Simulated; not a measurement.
# Collinear magnetic orders of hypothetical GdAl3Ag, part 2 of 2

A self-consistent run ends on one state, which hangs on the start. Several orders of hypothetical GdAl3Ag are therefore started and their energies compared.

Plane-wave spin-polarised DFT; first run at PBE with U = 7.8 eV on Gd f; each input names its own settings.

So far, largest site moment (μB): step 4 (order 1, typed as ferro +) 7.12.

## Step 5: Start 2: antiferro q=(1/2,1/2,1/2) +−

Level of this step: PBE with U = 7.8 eV on Gd f; plane-wave spin-polarised DFT, collinear, default PAW files, self-consistent single point.

Wavevectors q are in fractions of the reciprocal vectors of the first cell as typed.

Opposed moments come next; the k mesh has the same density, so that energies compare.

This order needs a doubled cell of 10 atoms.

File input.yaml:

```yaml
crystal:
  lattice:
    - [-4.2171367, 4.2171367, 11.31504992]
    - [0.0, 0.0, 11.31504992]
    - [0.0, 4.2171367, 0.0]
  atoms:
    - { symbol: Gd, position: [0.0, 0.99213953, 0.0], spin: 7.0 }
    - { symbol: Gd, position: [0.5, 0.99213953, 0.0], spin: -7.0 }
    - { symbol: Al, position: [0.0, 0.40150925, 0.0] }
    - { symbol: Al, position: [0.5, 0.40150925, 0.0] }
    - { symbol: Al, position: [0.5, 0.75614228, 0.5] }
    - { symbol: Al, position: [0.0, 0.75614228, 0.5] }
    - { symbol: Al, position: [0.0, 0.25614228, 0.5] }
    - { symbol: Al, position: [0.5, 0.25614228, 0.5] }
    - { symbol: Ag, position: [0.0, 0.62206666, 0.0] }
    - { symbol: Ag, position: [0.5, 0.62206666, 0.0] }
magnetization:
  spin_polarized: true
kpoints:
  mp_grid: { grid: [6, 12, 12] }
hamiltonian:
  xc: pbe
  hubbard: { sites: [{ species: Gd, l: f, u_eff: 7.8 }] }
scf:
  occupations: { method: fermi_dirac, width: 0.05 }
checkpoint:
  write: ground.run
  compress: false
  write_wavefunctions: false
  write_every: 100000
```

On the command line:

```console
> dft run input.yaml --threads 2 --pin off --max-ram 5120MiB --backend cpu --events-out ev --progress --plain --runs-dir out
```

Numbers of over 12 decimals in the logs are rounded to 6 here.

What it wrote:

```text
[...]
Crystal: 10 atoms, lattice volume = 201.230 Å³
Basis set: ecut = 420 eV, 3889 PW (Γ), FFT grids on a1−a2−a3, a2, a3
Bands: 64, of which v1, the nominal top of the filled ones, is band 46 counted from 1 (45 counted from 0)
Symmetry: 8 space group operations
[...]
k-points: 100 of 864 (time reversal used)
[...]
Starting moments: Σ|m| = 14 μB on 2 of 10 sites
Starting magnetic order: antiferromagnet; a translation exchanges its spin sublattices: spin-degenerate at every k-point
[...]
SCF iter   1: F=—  HF=-37078.667165 eV  |F-HF|=—  |Δ(HF+E_count)|=         —  Δρ=6.41e-2 (↑6.41e-2 ↓6.41e-2)  dr2=4.51e1  dr2_m=7.38e-1  M=0.000 μB ∫|m|=14.670 μB  β_m=0.30  ethr=3.10e-3  ⟨swp⟩=6.7  Hψ=26979  notcnv=0  defer=103
[...]
SCF iter  11: F=-37074.106070 eV  HF=-37074.106070 eV  |F-HF|=2.11e-9  |Δ(HF+E_count)|=   1.54e-8  Δρ=6.74e-7 (↑6.74e-7 ↓6.74e-7)  dr2=3.38e-9  dr2_m=1.31e-11  M=0.000 μB ∫|m|=14.740 μB  ethr=3.43e-11  ⟨swp⟩=1.9  Hψ=18213  notcnv=0
SCF 1 converged in 11 iterations: F = -37074.106070 eV  dr2 = 3.38e-9
[...]
SCF converged after 11 iterations
Magnetization: 0.0000 μB (46.0000 up, 46.0000 down)
Absolute magnetization: 14.7462 μB (∫|ρ↑−ρ↓|, with the PAW one-centre terms)
[...]
Per-site moments (μB) at R_I (Å): [(7.132737, 1.300765), (-7.132737, 1.300765), (0.00714095, 1.029442), (-0.00714095, 1.029442), (0.00489575, 1.071513), (-0.00489575, 1.071513), (0.00489575, 1.071513), (-0.00489575, 1.071513), (0.00245327, 1.029442), (-0.00245327, 1.029442)]
Free energy (F): -37074.106070 eV
[...]
Internal energy: -37074.086733 eV  (E = F + TS)
E sigma→0 (E₀):  -37074.096402 eV
Entropy (-TS):   -0.019337 eV (-1.934 meV/atom)
Fermi energy:    10.828324 eV
[...]
Occupation matrices written to <dir>
```

Run time: 89 s. Hardware: 2 threads of Arm Neoverse V2, shared host; peak memory 2 GiB.

Site moment by atom:

| atom | site moment (μB) |
| --- | --- |
| Gd1 | 7.13 |
| Gd2 | -7.13 |
| Al3 | 0.01 |
| Al4 | -0.01 |
| Al5 | 0.00 |
| Al6 | 0.00 |
| Al7 | 0.00 |
| Al8 | 0.00 |
| Ag9 | 0.00 |
| Ag10 | 0.00 |

The run ends antiferromagnetic, with moments up to 7.13 μB, 0.722 meV an atom below the first run in free energy.

## Step 6: Order 3, typed as antiferro q=(0,1/2,0) +−

A self-consistent run from these starting moments shows which magnetic state they lead to.

This order needs a doubled cell of 10 atoms.

This run holds the same structure in another cell (a 12.791 → 6.395 Å, b 11.315 → 12.791 Å, c 4.217 → 6.395 Å, α 90.0 → 141.5°, β 70.7 → 141.5°, γ 27.8 → 55.6°).

input.yaml, the sections that differ from step 5:

```yaml
crystal:
  lattice:
    - [-2.10856835, 2.10856835, 5.65752496]
    - [4.2171367, -4.2171367, 11.31504992]
    - [2.10856835, 2.10856835, -5.65752496]
  atoms:
    - { symbol: Gd, position: [0.99213953, 0.496069765, 0.0], spin: 7.0 }
    - { symbol: Gd, position: [0.99213953, 0.996069765, 0.0], spin: -7.0 }
    - { symbol: Al, position: [0.40150925, 0.200754625, 0.0] }
    - { symbol: Al, position: [0.40150925, 0.700754625, 0.0] }
    - { symbol: Al, position: [0.25614228, 0.37807114, 0.5] }
    - { symbol: Al, position: [0.25614228, 0.87807114, 0.5] }
    - { symbol: Al, position: [0.75614228, 0.12807114, 0.5] }
    - { symbol: Al, position: [0.75614228, 0.62807114, 0.5] }
    - { symbol: Ag, position: [0.62206666, 0.31103333, 0.0] }
    - { symbol: Ag, position: [0.62206666, 0.81103333, 0.0] }
kpoints:
  mp_grid: { grid: [12, 6, 12] }
# magnetization, hamiltonian, scf, checkpoint: as in step 5
```

What it wrote:

```text
[...]
Crystal: 10 atoms, lattice volume = 201.230 Å³
Basis set: ecut = 420 eV, 3949 PW (Γ), FFT grids on a1+a3, a2+2a3, a3
Bands: 64, of which v1, the nominal top of the filled ones, is band 46 counted from 1 (45 counted from 0)
Symmetry: 2 space group operations
[...]
k-points: 242 of 864 (time reversal used)
[...]
Free energy (F): -37074.107018 eV
[...]
Internal energy: -37074.087852 eV  (E = F + TS)
E sigma→0 (E₀):  -37074.097435 eV
Entropy (-TS):   -0.019166 eV (-1.917 meV/atom)
Fermi energy:    10.827803 eV
[...]
Occupation matrices written to <dir>
[key lines of the parts left out:]
SCF converged after 11 iterations
Magnetization: 0.0000 μB (46.0000 up, 46.0000 down)
```

The job ended after 3.4 min (2 threads; peak memory 3.8 GiB).

Site moment by atom:

| atom | site moment (μB) |
| --- | --- |
| Gd1 | 7.14 |
| Gd2 | -7.14 |
| Al3 | 0.00 |
| Al4 | 0.00 |
| Al5 | 0.00 |
| Al6 | 0.00 |
| Al7 | 0.00 |
| Al8 | 0.00 |
| Ag9 | 0.00 |
| Ag10 | 0.00 |

The run ends antiferromagnetic, with moments up to 7.14 μB, 0.817 meV an atom below the first run in free energy.

## Step 7: Order 4, typed as antiferro q=(0,0,1/2) +−

A self-consistent run from these starting moments shows which magnetic state they lead to.

The cell is doubled to 10 atoms to hold this order.

This run holds the same structure in another cell (b 12.791 → 6.395 Å, c 6.395 → 12.791 Å).

input.yaml, the sections that differ from step 6:

```yaml
crystal:
  lattice:
    - [-2.10856835, 2.10856835, 5.65752496]
    - [2.10856835, -2.10856835, 5.65752496]
    - [4.2171367, 4.2171367, -11.31504992]
  atoms:
    - { symbol: Gd, position: [0.99213953, 0.99213953, 0.0], spin: 7.0 }
    - { symbol: Gd, position: [0.99213953, 0.99213953, 0.5], spin: -7.0 }
    - { symbol: Al, position: [0.40150925, 0.40150925, 0.0] }
    - { symbol: Al, position: [0.40150925, 0.40150925, 0.5] }
    - { symbol: Al, position: [0.25614228, 0.75614228, 0.25] }
    - { symbol: Al, position: [0.25614228, 0.75614228, 0.75] }
    - { symbol: Al, position: [0.75614228, 0.25614228, 0.25] }
    - { symbol: Al, position: [0.75614228, 0.25614228, 0.75] }
    - { symbol: Ag, position: [0.62206666, 0.62206666, 0.0] }
    - { symbol: Ag, position: [0.62206666, 0.62206666, 0.5] }
kpoints:
  mp_grid: { grid: [12, 12, 6] }
# magnetization, hamiltonian, scf, checkpoint: as in step 6
```

What it wrote:

```text
[...]
Crystal: 10 atoms, lattice volume = 201.230 Å³
Basis set: ecut = 420 eV, 3937 PW (Γ), FFT grids on a1+a2+a3, a2, −a1+a2
Bands: 64, of which v1, the nominal top of the filled ones, is band 46 counted from 1 (45 counted from 0)
Symmetry: 4 space group operations
[...]
k-points: 154 of 864 (time reversal used)
[...]
Free energy (F): -37074.111804 eV
[...]
Internal energy: -37074.092434 eV  (E = F + TS)
E sigma→0 (E₀):  -37074.102119 eV
Entropy (-TS):   -0.019370 eV (-1.937 meV/atom)
Fermi energy:    10.830702 eV
[...]
Occupation matrices written to <dir>
[key lines of the parts left out:]
SCF converged after 11 iterations
Magnetization: 0.0000 μB (46.0000 up, 46.0000 down)
```

It took 2.2 min on 2 threads; peak memory 2.8 GiB; 4.4 min of CPU time.

The run ends antiferromagnetic, with moments up to 7.14 μB, 1.30 meV an atom below the first run in free energy.

## Step 8: The states side by side

Lowest of the starts tried; no proof of the ground state. Ranking, by row:

```csv
typed order,final state,order kept,energy over the lowest (meV an atom),energy (meV a magnetic atom),largest moment (μB),net moment (μB a cell),atoms
"antiferro q=(0,0,1/2) +-",antiferromagnetic,yes,0,0,7.143,0,10
"antiferro q=(0,1/2,0) +-",antiferromagnetic,yes,0.479,2.393,7.135,0,10
"antiferro q=(1/2,1/2,1/2) +-",antiferromagnetic,yes,0.573,2.867,7.133,0,10
ferro +,ferromagnetic,yes,1.296,6.478,7.119,7.129,5
```

## Step 9: Outcome

* lowest state found: antiferromagnetic (typed antiferro q=(0,0,1/2) +−)
* largest site moment in that state: 7.14 μB
* net moment a cell in that state: 0 μB
* next state: antiferromagnetic, 2.39 meV a magnetic atom higher

In words: Of the runs that finished, the antiferromagnetic state from the start «antiferro q=(0,0,1/2) +−» lies lowest, with moments up to 7.14 μB, 2.4 meV a magnetic atom below the next, another antiferromagnetic state. The moments on Gd change by no more than 1 % between the orders, so they keep their size. Over both relaxations the volume changed by +0.8 %. The shortest Gd–Gd distance went from 4.29 to 4.22 Å.

**Limits.** Only free energies at a smearing of 0.05 eV are compared; with states at the Fermi level the differences shift at zero width. Only the starts of this study were tried, which is no proof of the ground state: further patterns and wavevectors are not in the ranking. The 4f shell is half filled, so it carries no orbital moment to first order.

[Logs and program files are shortened in this print: banners, set-up blocks, solver, clock and traceback lines can be left out without a mark of their own.]

[Logs are printed without paths, hosts, clocks, repeated set-up lines and the standing remarks that a program may print on its own settings, such as how far it seeks lower states.]

[Hosts, paths, dates, database ids (printed as entryN), source tags and the programs' standing remarks are cut or masked in the printed files.]

[Where a cell is said to come from a database of computed structures, the database is the Materials Project.]
